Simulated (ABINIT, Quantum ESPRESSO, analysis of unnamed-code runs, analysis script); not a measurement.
# Where C_N puts its levels in AlN (P6_3mc) (Quantum ESPRESSO)

At which Fermi levels does C_N in AlN (P6_3mc) change its charge? Model: a cell of 72 host atoms with 1 N taken out and 1 C put in.

Program: Quantum ESPRESSO 7.5. Level of theory: Quantum ESPRESSO plane-wave DFT, PBEsol, GBRV 1.5 PBEsol potentials. Results are calculated unless marked as measured.

## Step 1: The structure

The cell holds 72 atoms: 36 Al, 35 N and 1 C. Cell: a = 9.345 Å, b = 9.345 Å, c = 9.978 Å, α = 90.0°, β = 90.0°, γ = 120.0°. It derives from AlN (space group P6_3mc). Nearest the centre at fractional (0.556, 0.444, 0.440): C35 at 0.00 Å, Al58 at 1.89 Å, Al26 at 1.89 Å, Al34 at 1.89 Å, Al33 at 1.90 Å, N60 at 3.08 Å, N64 at 3.08 Å, N28 at 3.08 Å.

Coordinates:

```xyz
72
Lattice="9.3450 0.0000 0.0000 -4.6725 8.0930 0.0000 0.0000 0.0000 9.9778" Properties=species:S:1:pos:R:3 pbc="T T T"
Al    1.5575    0.8992    2.4901
Al    0.0000    1.7984    4.9845
N     1.5575    0.8992    4.3946
N     0.0000    1.7984    1.9002
Al    1.5575    0.8992    7.4790
Al    0.0000    1.7984    9.9734
N     1.5575    0.8992    9.3835
N     0.0000    1.7984    6.8891
Al    0.0000    3.5969    2.4901
Al   -1.5575    4.4961    4.9845
N     0.0000    3.5969    4.3946
N    -1.5575    4.4961    1.9002
Al    0.0000    3.5969    7.4790
Al   -1.5575    4.4961    9.9734
N     0.0000    3.5969    9.3835
N    -1.5575    4.4961    6.8891
Al   -1.5575    6.2945    2.4901
Al   -3.1150    7.1938    4.9845
N    -1.5575    6.2945    4.3946
N    -3.1150    7.1938    1.9002
Al   -1.5575    6.2945    7.4790
Al   -3.1150    7.1938    9.9734
N    -1.5575    6.2945    9.3835
N    -3.1150    7.1938    6.8891
Al    4.6725    0.8992    2.4901
Al    3.1150    1.7984    4.9845
N     4.6725    0.8992    4.3946
N     3.1150    1.7984    1.9002
Al    4.6725    0.8992    7.4790
Al    3.1150    1.7984    9.9734
N     4.6725    0.8992    9.3835
N     3.1150    1.7984    6.8891
Al    3.1150    3.5969    2.4901
Al    1.5575    4.4961    4.9845
C     3.1150    3.5969    4.3946
N     1.5575    4.4961    1.9002
Al    3.1150    3.5969    7.4790
Al    1.5575    4.4961    9.9734
N     3.1150    3.5969    9.3835
N     1.5575    4.4961    6.8891
Al    1.5575    6.2945    2.4901
Al    0.0000    7.1938    4.9845
N     1.5575    6.2945    4.3946
N     0.0000    7.1938    1.9002
Al    1.5575    6.2945    7.4790
Al    0.0000    7.1938    9.9734
N     1.5575    6.2945    9.3835
N     0.0000    7.1938    6.8891
Al    7.7875    0.8992    2.4901
Al    6.2300    1.7984    4.9845
N     7.7875    0.8992    4.3946
N     6.2300    1.7984    1.9002
Al    7.7875    0.8992    7.4790
Al    6.2300    1.7984    9.9734
N     7.7875    0.8992    9.3835
N     6.2300    1.7984    6.8891
Al    6.2300    3.5969    2.4901
Al    4.6725    4.4961    4.9845
N     6.2300    3.5969    4.3946
N     4.6725    4.4961    1.9002
Al    6.2300    3.5969    7.4790
Al    4.6725    4.4961    9.9734
N     6.2300    3.5969    9.3835
N     4.6725    4.4961    6.8891
Al    4.6725    6.2945    2.4901
Al    3.1150    7.1938    4.9845
N     4.6725    6.2945    4.3946
N     3.1150    7.1938    1.9002
Al    4.6725    6.2945    7.4790
Al    3.1150    7.1938    9.9734
N     4.6725    6.2945    9.3835
N     3.1150    7.1938    6.8891
```

Known beforehand: the electronic dielectric constant, (4.51, 4.51, 4.73) along x, y and z, and the static one, (8.19, 8.19, 9.69) along x, y and z, from a response run on this crystal (DFPT, PBEsol, ph.x of Quantum ESPRESSO) at that run's own cell.

The cell's shortest repeat is 9.3 Å.

## Step 2: Quantum ESPRESSO: the charge states

Each charge needs its own total energy at its own relaxed structure. The first state starts from small random displacements of the atoms near the defect, and the others from the structure of a charge already relaxed. A uniform background keeps charged cells neutral.

Method: Quantum ESPRESSO plane-wave DFT, PBEsol, GBRV 1.5 PBEsol potentials. One state in full; the table below says how the others differ.

Input file pw.in:

```
&CONTROL
  calculation = 'relax'
  prefix = 'pwscf'
  outdir = './tmp'
  pseudo_dir = './pseudo'
  tprnfor = .true.
  disk_io = 'low'
  nstep = 70
  forc_conv_thr = 0.00078
  etot_conv_thr = 0.0001
/
&SYSTEM
  ibrav = 0
  nat = 72
  ntyp = 3
  ecutwfc = 40
  ecutrho = 324
  nbnd = 148
  occupations = 'fixed'
  tot_charge = -1
  nosym = .true.
/
&ELECTRONS
  conv_thr = 7d-08
  electron_maxstep = 100
  mixing_beta = 0.5
/
&IONS
  ion_dynamics = 'bfgs'
/
ATOMIC_SPECIES
Al    26.9815 al_pbesol_v1.uspp.F.UPF
N     14.0070 n_pbesol_v1.2.uspp.F.UPF
C     12.0110 c_pbesol_v1.2.uspp.F.UPF
CELL_PARAMETERS angstrom
   9.3449669907   -0.0000000009    0.0000000000
  -4.6724836458    8.0929788935    0.0000000000
   0.0000000000    0.0000000000    9.9778323650
ATOMIC_POSITIONS crystal
Al     0.2222222234    0.1111111100    0.2495607639
Al     0.1111111100    0.2222222234    0.4995607639
N      0.2263004926    0.1135422466    0.4441854916
[... 22 atom lines left out ...]
Al     0.4486528870    0.2263904876    0.4964426585
N      0.5564774596    0.1148445658    0.4365458795
N      0.4387642128    0.2197192399    0.1884936997
[... 3 atom lines left out ...]
N      0.4386218400    0.2175253672    0.6905432400
Al     0.5590466492    0.4472630285    0.2535711511
Al     0.4443085961    0.5541970952    0.5044226723
C      0.5559192266    0.4436935453    0.4453647890
[... 4 atom lines left out ...]
N      0.4440727337    0.5519453493    0.6866006866
[... 17 atom lines left out ...]
Al     0.7740314854    0.5519778876    0.5032117340
N      0.8837692701    0.4428056981    0.4377701962
N      0.7740858078    0.5550602050    0.1866256034
[... 11 atom lines left out ...]
N      0.7777777767    0.8888888900    0.6904392361
K_POINTS crystal
1
0.25 0.25 0.25 1.0
```

Input file pp_potential.in:

```
&INPUTPP
  prefix = 'pwscf'
  outdir = './tmp'
  filplot = 'potential.dat'
  plot_num = 11
/
&PLOT
  nfile = 1
  filepp(1) = 'potential.dat'
  iflag = 3
  output_format = 6
  fileout = 'potential.cube'
/
```

Command:

```console
$ OMP_NUM_THREADS=1 mpirun -n 4 pw.x -in pw.in > pw.out
$ OMP_NUM_THREADS=1 mpirun -n 4 pp.x -in pp_potential.in > pp_potential.out
```

The program printed:

```text
[shortened: banners, details of potentials and solvers, and blank lines are left out]
     bravais-lattice index     =            0
     lattice parameter (alat)  =      17.6594  a.u.
     unit-cell volume          =    5092.3587 (a.u.)^3
     number of atoms/cell      =           72
     number of atomic types    =            3
     number of electrons       =       288.00
     number of Kohn-Sham states=          148
     kinetic-energy cutoff     =      40.0000  Ry
     charge density cutoff     =     324.0000  Ry
     scf convergence threshold =      7.0E-08
     mixing beta               =       0.5000
     number of iterations used =            8  plain     mixing
     energy convergence thresh.=      1.0E-04
     force convergence thresh. =      7.8E-04
     Exchange-correlation= SLA  PW   PSX  PSC
                           (   1   4  10   8   0   0   0)
     nstep                     =           70
     crystal axes: (cart. coord. in units of alat)
               a(1) = (   1.000000  -0.000000   0.000000 )
               a(2) = (  -0.500000   0.866025   0.000000 )
               a(3) = (   0.000000   0.000000   1.067723 )
     PseudoPot. # 1 for Al read from file:
     al_pbesol_v1.uspp.F.UPF
     Pseudo is Ultrasoft + core correction, Zval =  3.0
[...]
PseudoPot. # 2 for N  read from file:
     n_pbesol_v1.2.uspp.F.UPF
     Pseudo is Ultrasoft + core correction, Zval =  5.0
     PseudoPot. # 3 for C  read from file:
     c_pbesol_v1.2.uspp.F.UPF
     Pseudo is Ultrasoft + core correction, Zval =  4.0
     atomic species   valence    mass     pseudopotential
     Al                3.00    26.98150     Al( 1.00)
[...]
Total force =     0.003262     Total SCF correction =     0.000043
[...]
number of scf cycles    =  10
     number of bfgs steps    =   9
     energy             old  =    -961.5029432735 Ry
     energy             new  =    -961.5029727828 Ry
     CASE: energy            _new < energy            _old
     new trust radius        =       0.0020858592 bohr
[...]
ATOMIC_POSITIONS (crystal)
Al               0.2236665508        0.1119043567        0.2504986466
[...]
Self-consistent Calculation
     iteration #  1     ecut=    40.00 Ry     beta= 0.50
     total energy              =    -961.50298478 Ry
     estimated scf accuracy    <       0.00000750 Ry
     iteration #  2     ecut=    40.00 Ry     beta= 0.50
[...]
total energy              =    -961.50298616 Ry
     estimated scf accuracy    <          2.3E-09 Ry
     iteration #  6     ecut=    40.00 Ry     beta= 0.50
[...]
k = 0.2500 0.4330 0.2341 ( 21770 PWs)   bands (ev):
    -7.9260  -7.6302  -7.5414  -7.4529  -7.1992  -7.0659  -6.7578  -6.7317
[...]
highest occupied, lowest unoccupied level (ev):     7.6213   12.0735
!    total energy              =    -961.50298616 Ry
     estimated scf accuracy    <          2.6E-10 Ry
[...]
convergence has been achieved in   6 iterations
     Forces acting on atoms (cartesian axes, Ry/au):
     atom    1 type  1   force =     0.00005193   -0.00003584   -0.00019089
[...]
Total force =     0.002104     Total SCF correction =     0.000037
[...]
bfgs converged in  11 scf cycles and  10 bfgs steps
[...]
End of BFGS Geometry Optimization
     Final energy             =    -961.5029861625 Ry
[...]
ATOMIC_POSITIONS (crystal)
Al               0.2236665508        0.1119043567        0.2504986466
[...]
JOB DONE.
```

The job ended after 6.6 min (4 MPI ranks of Arm Neoverse V2, shared host; peak memory 1.4 GiB).

The runs, on 4 MPI ranks of Arm Neoverse V2, shared host:

| charge | moment held (μB) | k-points | occupations | outcome | force calls | largest force component (eV/Å) | time |
| --- | --- | --- | --- | --- | --- | --- | --- |
| −1 | no spin | one point at (¼, ¼, ¼) | fixed | converged | 11 | 0.013 | 6.6 min |
| +1 | no spin | one point at (¼, ¼, ¼) | fixed | converged | 14 | 0.015 | 13 min |
| 0 | 1 | one point at (¼, ¼, ¼) | fixed | converged | 11 | 0.020 | 17 min |

## Step 3: Corrections and levels

A charged cell interacts with its periodic copies and the background. The energy of a point charge, screened by the host's static dielectric constant, removes the leading part. The potential at far atoms (Gaussian weight of 0.7 Å), less the host's and less the model's, gives a shift, which enters times the charge.

The host is the defect-free supercell at the same k-points; band edges come from the unit cell, dense mesh. Chemical potentials: Al (fcc), C (diamond) and N (N2 molecule), in the same program.

Quantum ESPRESSO, by state, in eV:

| charge | moment (μB) | energy over the host, electrons at the valence top | point-charge term | shift at far sites | its spread | correction |
| --- | --- | --- | --- | --- | --- | --- |
| −1 | 0 | 122.947 | 0.261 | 0.002 | 0.032 | 0.259 |
| +1 | 0 | 122.326 | 0.261 | -0.099 | 0.057 | 0.162 |
| 0 | 1 | 122.329 | 0.000 | -0.035 | 0.026 | 0.000 |

Potentials at atomic sites for charge −1, some of the atoms:

| atom | distance from the model charge, at the starting site (Å) | potential less the host's (eV) | point-charge model (eV) |
| --- | --- | --- | --- |
| Al33 | 1.886 | 0.566 | 0.424 |
| N36 | 3.112 | 0.116 | 0.065 |
| N32 | 3.119 | 0.011 | 0.063 |
| N11 | 3.142 | 0.057 | 0.048 |
| Al57 | 3.637 | -0.023 | -0.008 |
| Al9 | 3.639 | -0.022 | -0.008 |
| N8 | 4.376 | -0.083 | -0.064 |
| Al5 | 4.391 | -0.099 | -0.065 |
| Al38 | 4.771 | -0.041 | -0.062 |
| N12 | 5.371 | -0.050 | -0.086 |
| N24 | 5.376 | -0.114 | -0.086 |
| Al6 | 5.676 | -0.139 | -0.111 |
| N71 | 5.884 | -0.114 | -0.104 |
| Al21 | 6.217 | -0.139 | -0.110 |
| N55 | 7.345 | -0.122 | -0.130 |

Levels between the charges obtained, the lowest state of each, in eV from the valence top:

| level | corrected | uncorrected |
| --- | --- | --- |
| (+1/0) | -0.159 | 0.003 |
| (0/−1) | 0.877 | 0.618 |

Limit set by the element alone; other compounds of these elements are not counted. Chemical potentials from the elements' reference states: Al 0.00 eV, N -2.98 eV, C 0.00 eV. Formation energy by charge state (Al-rich; gap 4.08 eV):

| charge | at valence top (eV) | at conduction bottom (eV) | correction included (eV) |
| --- | --- | --- | --- |
| +1 | 2.31 | 6.38 | 0.16 |
| 0 | 2.15 | 2.15 | 0.00 |
| −1 | 3.03 | -1.05 | 0.26 |

```csv
Fermi level (eV),lowest formation energy (eV)
0.00,2.15
0.37,2.15
0.74,2.15
1.11,1.92
1.48,1.55
1.85,1.18
2.22,0.80
2.59,0.43
2.96,0.06
3.33,-0.31
3.71,-0.68
4.08,-1.05
```

Limit set by the element alone; other compounds of these elements are not counted. Chemical potentials from the elements' reference states: N 0.00 eV, Al -2.98 eV, C 0.00 eV. Formation energy by charge state (N-rich; gap 4.08 eV):

| charge | at valence top (eV) | at conduction bottom (eV) | correction included (eV) |
| --- | --- | --- | --- |
| +1 | 5.29 | 9.37 | 0.16 |
| 0 | 5.13 | 5.13 | 0.00 |
| −1 | 6.01 | 1.94 | 0.26 |

```tsv
Fermi level (eV)	lowest formation energy (eV)
0.00	5.13
0.37	5.13
0.74	5.13
1.11	4.90
1.48	4.53
1.85	4.16
2.22	3.79
2.59	3.42
2.96	3.05
3.33	2.68
3.71	2.31
4.08	1.94
```

## Step 4: Results

```
gap of the host                                                                                             : 4.08 eV
level (0/minus 1)                                                                                           : 0.88 eV above the valence top
formation energy at charge 0, Fermi level at the valence top, the exchanged atoms from their elements       : 5.13 eV
formation energy at charge minus 1, Fermi level at the valence top, the exchanged atoms from their elements : 6.01 eV
```

**Reading.** With Quantum ESPRESSO, C_N has (0/−1) at 0.88 eV above the valence top, in a gap of 4.08 eV (charges −1 to +1 were run). The largest correction, 0.259 eV at charge −1, is 0.261 eV from the point charge and -0.002 eV from the shift. Of the steps between neighbouring charges, (+1/0) (-0.16 eV) lies outside the gap. Where such a step puts a carrier into a host band, it costs more at these k-points than at the band edge (no band-filling term is applied), and its value means little; where the carrier stays bound, the too small gap or a large relaxation puts the step outside. At this k-point the host supercell misses the unit cell's energy on a dense mesh by 0.016 eV an atom, so the levels may move on a mesh. At charge +1 filled and empty levels lie within 0.3 eV and only the state without spin was run, so a spin-aligned state could be lower. Under Al-rich conditions the lowest formation energy of the charges run is negative for Fermi levels from 3.03 to 4.08 eV. The foreign element is taken from its own standard phase; compounds that it forms with the host's elements would lower its chemical potential, for oxides and fluorides by several eV, and raise these energies as much. The elemental reference is the N2 molecule, taken at 0 K, with no correction of the binding and no zero-point energy. Limits: one k-point off the zone centre stands for the whole zone; PBEsol makes the gap too small and tends to spread out bound carriers.

[Logs are printed without paths, hosts, clocks, repeated set-up lines and the standing remarks that a program may print on its own settings, such as how far it seeks lower states.]

[Hosts, paths, dates, database ids (printed as entryN), source tags and the programs' standing remarks are cut or masked in the printed files.]

[Where a table of states has a column of steps, it counts the stored structures, which are thinned; the runs took as many ionic steps or more.]

[For some hosts the program warned that the k-mesh of the response run may be too coarse for force constants and the static dielectric constant; such warnings are not shown here.]
